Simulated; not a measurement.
# The complex V_Al-V_O in Al2O3 (R-3c) at charge +1, part 2 of 2

Wanted: the geometry of V_Al-V_O at charge +1 in Al2O3 (R-3c), and the states that it brings. We take a cell of 80 host atoms with 1 Al and 1 O taken out.

Plane-wave PAW DFT, PBEsol; relaxation and single points of a defect supercell at fixed charge in a uniform background.

So far: The starting structure; Relaxing the atoms, PBEsol.

## 3. Single point

Level of this step: plane-wave PAW DFT, PBEsol; single point of a charged defect supercell on the structure relaxed with PBEsol; PAW set soft_1.

The relaxed structure is kept and the sampling changed to a 2×2×2 shifted mesh. This run also reports how far each state near the gap is spread.

The sampling is now a 2×2×2 shifted mesh.

The input, qp1.point/input.yaml:

```yaml
crystal:
  checkpoint: "../qp1.relax.run"
  host: checkpoint
total_charge: 1
basis:
  ecutwfc: 420
  xc_grid: 2
hamiltonian:
  xc: pbesol
  pseudopotentials: { kind: paw, paw: { folder: soft_1 }, xc_functional: pbe }
kpoints:
  mp_grid: { grid: [2, 2, 2], shift: [0.5, 0.5, 0.5] }
scf:
  occupations: { method: fermi_dirac, width: 0.01 }
  max_iter: 80
output:
  forces: true
  eigenvalues: true
  charged_corrections:
    epsilon: [3.29, 3.29, 3.26]
    static_epsilon: [9.66, 9.66, 11.75]
    defect_position: [0.525512, 0.35197, 0.449054]
  eigenstates: { localisation: true }
  populations: true
  band_densities: [{ bands: [v1, v1] }, { bands: [c1, c1] }]
  write_density: true
  write_potential: true
  volumetric_format: npy
checkpoint:
  read: "../qp1.relax.run"
  write: "../qp1.point.run"
  compress: false
  write_wavefunctions: false
  write_every: 100000
```

Command:

```console
dft run input.yaml --threads 4 --pin off --max-ram 7536MiB --backend cpu --events-out ev --progress --plain --runs-dir out
```

Numbers of over 12 decimals in the logs are rounded to 6 here.

What it wrote:

```text
[...]
crystal.checkpoint: the structure is that of <dir>, a `relax` run, at its step 6: its result, under pbesol at a charge of 1 e; 78 atoms read, 0 with a starting moment; crystal.structure_sha256 for this input is
[...]
Crystal: 78 atoms, lattice volume = 684.717 Å³
Basis set: ecut = 420 eV, 13355 PW (Γ), exchange–correlation on 144×144×144 points (8 copies of the dense FFT grid, shifted against one another)
Bands: 265, of which v1, the nominal top of the filled ones, is band 187 counted from 1 (186 counted from 0)
Symmetry: 1 space group operations
[...]
k-points: 4 of 8 (time reversal used)
[...]
Stability of the state it starts from, as read at its close in the unpolarized treatment: not read negative (Ritz values of 1 − χ₀K, real part plus size of imaginary part, from 1.1 to 1.4, by its mixing steps under no symmetry)
[...]
iter 1 solved again at ethr=5.37e-5 eV; its pass at ethr=3.10e-3 eV (dr2=2.01e-1 eV) is discarded
[...]
SCF iter  14: F=-42743.213814 eV  HF=-42743.213814 eV  |F-HF|=5.52e-8  |Δ(HF+E_count)|=   7.58e-9  Δρ=2.53e-6  dr2=6.08e-8  ethr=2.67e-11  ⟨swp⟩=7.8  Hψ=5058  notcnv=0
SCF 1 converged in 14 iterations: F = -42743.213814 eV  dr2 = 6.08e-8
[...]
SCF converged after 14 iterations
Free energy (F): -42743.213814 eV
[...]
Internal energy: -42743.203557 eV  (E = F + TS)
E sigma→0 (E₀):  -42743.208686 eV
Entropy (-TS):   -0.010257 eV (-0.131 meV/atom)
Fermi energy:    7.286537 eV
[...]
--- Forces (eV/Å), atoms counted from 1 ---
  atom   1  Al     0.02816496     0.01579175     0.00383255
  atom   2  Al    -0.02579274     0.00063770     0.00294253
  [... 12 atoms left out ...]
  atom  15  O      0.00012808    -0.00121546    -0.00978042
  [... 1 atom left out ...]
  atom  17  O      0.03551885    -0.03384625    -0.00731206
  [... 1 atom left out ...]
  atom  19  O     -0.02678810     0.03610875    -0.04752239
  [... 5 atoms left out ...]
  atom  25  O      0.01381988    -0.01820116    -0.01298868
  [... 14 atoms left out ...]
  atom  40  Al    -0.01543211    -0.02173190    -0.02239457
  [... 5 atoms left out ...]
  atom  46  O      0.03252549     0.02028793     0.02660593
  [... 1 atom left out ...]
  atom  48  O     -0.01460522     0.01066310    -0.00239752
  [... 2 atoms left out ...]
  atom  51  Al    -0.02253274     0.04955391     0.05007502
  atom  52  Al    -0.03054763    -0.00044837     0.00109672
  [... 2 atoms left out ...]
  atom  55  O     -0.01665323    -0.02918215     0.00718826
  [... 23 atoms left out ...]
  max |Σ_I F_I| component: 9.70e-6 eV/Å
[...]
F Makov-Payne    = n/a  (the rows are of the electrons' constant alone; dft place-levels tells what screens the charge)
[...]
--- Band table (eV) ---
[...]
[... further k-points left out ...]
--- Löwdin populations: 78 sites ---
  site symbol       q [e]
     0     Al      1.7372
     1     Al      1.7389
  [... 12 atoms left out ...]
    14      O      6.7537
  [... 1 atom left out ...]
    16      O      6.7174
  [... 1 atom left out ...]
    18      O      6.6545
  [... 5 atoms left out ...]
    24      O      6.6580
  [... 14 atoms left out ...]
    39     Al      1.6964
  [... 5 atoms left out ...]
    45      O      6.7141
  [... 1 atom left out ...]
    47      O      6.7632
  [... 2 atoms left out ...]
    50     Al      1.6885
    51     Al      1.7073
  [... 2 atoms left out ...]
    54      O      6.7604
  [... 23 atoms left out ...]
  spilling = 0.007831 (of n_electrons = 374.000000)
--- Band densities, each state counted as filled ---
  window                                       electrons  max residual (eV)  cut levels
  bands: [v1, v1]                               2.000000             4.6e-9           0
  bands: [c1, c1]                               2.000000             4.7e-6           0
```

Elapsed: 75 s, on 4 threads of Arm Neoverse V2, shared host; peak memory 3.5 GiB; 4.6 min of CPU time.

Reading the cycles: dr2 is the Hartree energy of the density residual (eV), the measure of convergence; HF is the Harris–Foulkes estimate of the energy, which meets the free energy F at convergence.

Under PBEsol at a 2×2×2 shifted mesh the largest force component on this structure is 0.08 eV/Å.

States next to the filling edge at the first k-point, on the run's own zero (eigenstates.tsv). The participation number counts the atoms that a state is spread over, of 78; bands count from 0.

| spin | band | energy (eV) | occupation | participation | largest share on | share |
| --- | --- | --- | --- | --- | --- | --- |
| both | 181 | 6.922 | 2.00 | 29.1 | O25 | 0.10 |
| both | 182 | 6.946 | 2.00 | 30.1 | O9 | 0.08 |
| both | 183 | 7.002 | 2.00 | 30.2 | O17 | 0.08 |
| both | 184 | 7.172 | 2.00 | 11.3 | O17 | 0.24 |
| both | 185 | 7.220 | 2.00 | 11.4 | O46 | 0.24 |
| both | 186 | 7.250 | 1.95 | 6.9 | O24 | 0.34 |
| both | 187 | 7.364 | 0.00 | 9.7 | O25 | 0.21 |
| both | 188 | 11.625 | 0.00 | 10.3 | Al40 | 0.23 |
| both | 189 | 13.780 | 0.00 | 71.8 | Al40 | 0.03 |
| both | 190 | 14.907 | 0.00 | 35.9 | Al51 | 0.09 |
| both | 191 | 15.168 | 0.00 | 18.8 | Al40 | 0.16 |

Löwdin populations of the atoms near the centre, and their excess over far atoms of the same element, which can also hold differences between inequivalent host sites (the log counts sites from 0):

| atom | distance from the centre (Å) | electrons | excess |
| --- | --- | --- | --- |
| O17 | 2.25 | 6.717 | -0.045 |
| O46 | 2.29 | 6.714 | -0.048 |
| Al51 | 2.36 | 1.689 | -0.048 |
| O25 | 2.39 | 6.658 | -0.104 |
| O19 | 2.40 | 6.654 | -0.107 |
| O15 | 2.65 | 6.754 | -0.008 |
| Al40 | 2.70 | 1.696 | -0.040 |
| Al52 | 2.85 | 1.707 | -0.029 |

Valence density in the bc plane at fractional x = 0.526, through the centre, with atoms of O and Al within 0.45 Å of it. It is the smooth field of the valence electrons, not physical close to the nuclei.

Ten steps, logarithmic in the rise over the least value, from '0' (0.0 e/Å³) to '9' (7.4 e/Å³), each cell a mean:
```
01123323455421001122223454310
11112222234322111112222344321
22111111222222222111112222222
34432112233222345432123333222
45765323455432357763234665422
35787533578753347886334799742
34688643479985335776433689964
32456542358986423455422368875
31233332124665421233322224554
21112211001233321112233222233
11122110000011122222234432111
11222210000000011223334553210
01122211000000001223223454311
11112211000000001112222334321
22211111100000111111112222222
44432112222100123332122333223
46765323455321235664224566432
35787433578752236886434689753
34677533579985234787533589974
32355432358986423466532358875
32223322224665421234332224555
22112223222233321122233221233
12222234442111122222234432111
11223334554210011223234553210
```
Columns run along b (10.3 Å), rows up along c (10.3 Å). Atoms in or near the plane, at fractional coordinates: O at (0.12, 0.28), O at (0.13, 0.77), O at (0.64, 0.26), O at (0.62, 0.78), Al at (0.07, 0.08), O at (0.37, 0.21), Al at (0.06, 0.58), O at (0.37, 0.71), Al at (0.57, 0.09), O at (0.88, 0.22), Al at (0.57, 0.57), O at (0.87, 0.73).

Electrostatic potential energy in the bc plane at fractional x = 0.526, through the centre, with atoms of O and Al within 0.45 Å of it. With pseudopotentials it is smooth inside the atoms' cores, unlike the true potential.

Values in eV, 13 rows by 16 columns, each cell a mean:
```
 13  11   9   9   8   1   3  10  13  12   9  10   8   1   3  10
 11  12  11  11  11   4  -4   3  11  13  12  12  11   3  -4   3
  6 -10   2   8   8  -3   3   6   4 -13   3   9   5 -10   0   6
  3 -10 -17   6   6 -20 -23   3   5  -8 -10   7   5 -20 -24   1
 -4  -1   3  10  10   7  -8  -1  -5  -3   3  10  10   9  -2  -1
 -1   5  -5   7  12  13  13  12   1   1  -4   6  10  12  13  10
 10   3   1   7  12  13  14  14  12   5   0   5   7   4   9  12
 12  13  12  12  13  14  14  14  14  13  12  11   9   0  -3   6
  8   4  10  11  12  13  14  14  13   9  11  11  11   6   0   2
  6 -18 -10   7   5 -19  -7  11  10 -14 -14   6   6 -21 -15   6
 -2  -2   0   8   9  -7 -24  -4  -3  -3  -8   5   8  -2 -20  -6
 -3   3  -3   8  11  12  10   7  -2   5  -2   9  11  12  12   9
  8  -1  -5   4   8   9  12  13   7  -1  -4   5   8   9  12  13
```
Columns run along b (10.3 Å; values clipped at the 3rd and 97th percentile), rows up along c (10.3 Å). Atoms in or near the plane, at fractional coordinates: O at (0.12, 0.28), O at (0.13, 0.77), O at (0.64, 0.26), O at (0.62, 0.78), Al at (0.07, 0.08), O at (0.37, 0.21), Al at (0.06, 0.58), O at (0.37, 0.71), Al at (0.57, 0.09), O at (0.88, 0.22), Al at (0.57, 0.57), O at (0.87, 0.73).

From the caveats of place-levels on the PBEsol run of this state at a 2×2×2 shifted mesh, each cut to its opening words:

- charge +1: it parts from the run at its places by a charge that spreads by about 2.3 Å along one vector (1.4 Å or more is wide), by its potential at epsilon [3.29, 3.29, [...]
- charge +1: its displacements don't fall off away from the defect: farther atoms stand 0.029 Å off the host's places

## 4. Summary of results

```
charge                                                                 : +1
total moment                                                           : none, the run has no spin polarisation
energy over the lowest state of this charge, uncorrected               : 0.20 eV
energy gained in the first finished relaxation of this state as set up : 4.76 eV, from the randomly displaced start
largest displacement from the ideal sites                              : 0.26 Å
atoms nearest to the centre                                            : O 2.25, O 2.29, Al 2.36, O 2.39, O 2.40, O 2.65, Al 2.70 Å
correction by place-levels, image charge and alignment (PBEsol)        : -0.28 eV
states at the filling edge                                             : filled in part
```

In words: At charge +1 the cell relaxes by 4.76 eV from its start (a figure that depends in part on that start) in its first finished relaxation; after the last one (PBEsol) atoms stand up to 0.26 Å from the ideal sites. place-levels (PBEsol) holds charge +1 at 2 μB (lowest) and 0 μB (0.18 eV over the lowest), and puts (+1/0) at 0.28 eV above the valence top, with a gap of 6.04 eV. Another run of this charge, with another spin or start, lies 0.20 eV lower under PBEsol at a 2×2×2 shifted mesh, a margin that sampling or further relaxation can turn. The energy fell by 4.761 eV from the randomly displaced start; against the sites as typed, Al40 ends farthest off, by 0.26 Å, once the mean shift is taken out. Under PBEsol at a 2×2×2 shifted mesh, some levels at the filling edge are filled in part, under a smearing of 0.01 eV. What this leaves open: PBEsol makes the gap too small and tends to spread out bound carriers.

[Logs are printed without paths, hosts, clocks, repeated set-up lines and the standing remarks that a program may print on its own settings, such as how far it seeks lower states.]

[Hosts, paths, dates, database ids (printed as entryN), source tags and the programs' standing remarks are cut or masked in the printed files.]

[A defect's name tells the site on which it was built; relaxed atoms can leave that site.]

[For some hosts the program warned that the k-mesh of the response run may be too coarse for force constants and the static dielectric constant; such warnings are not shown here.]
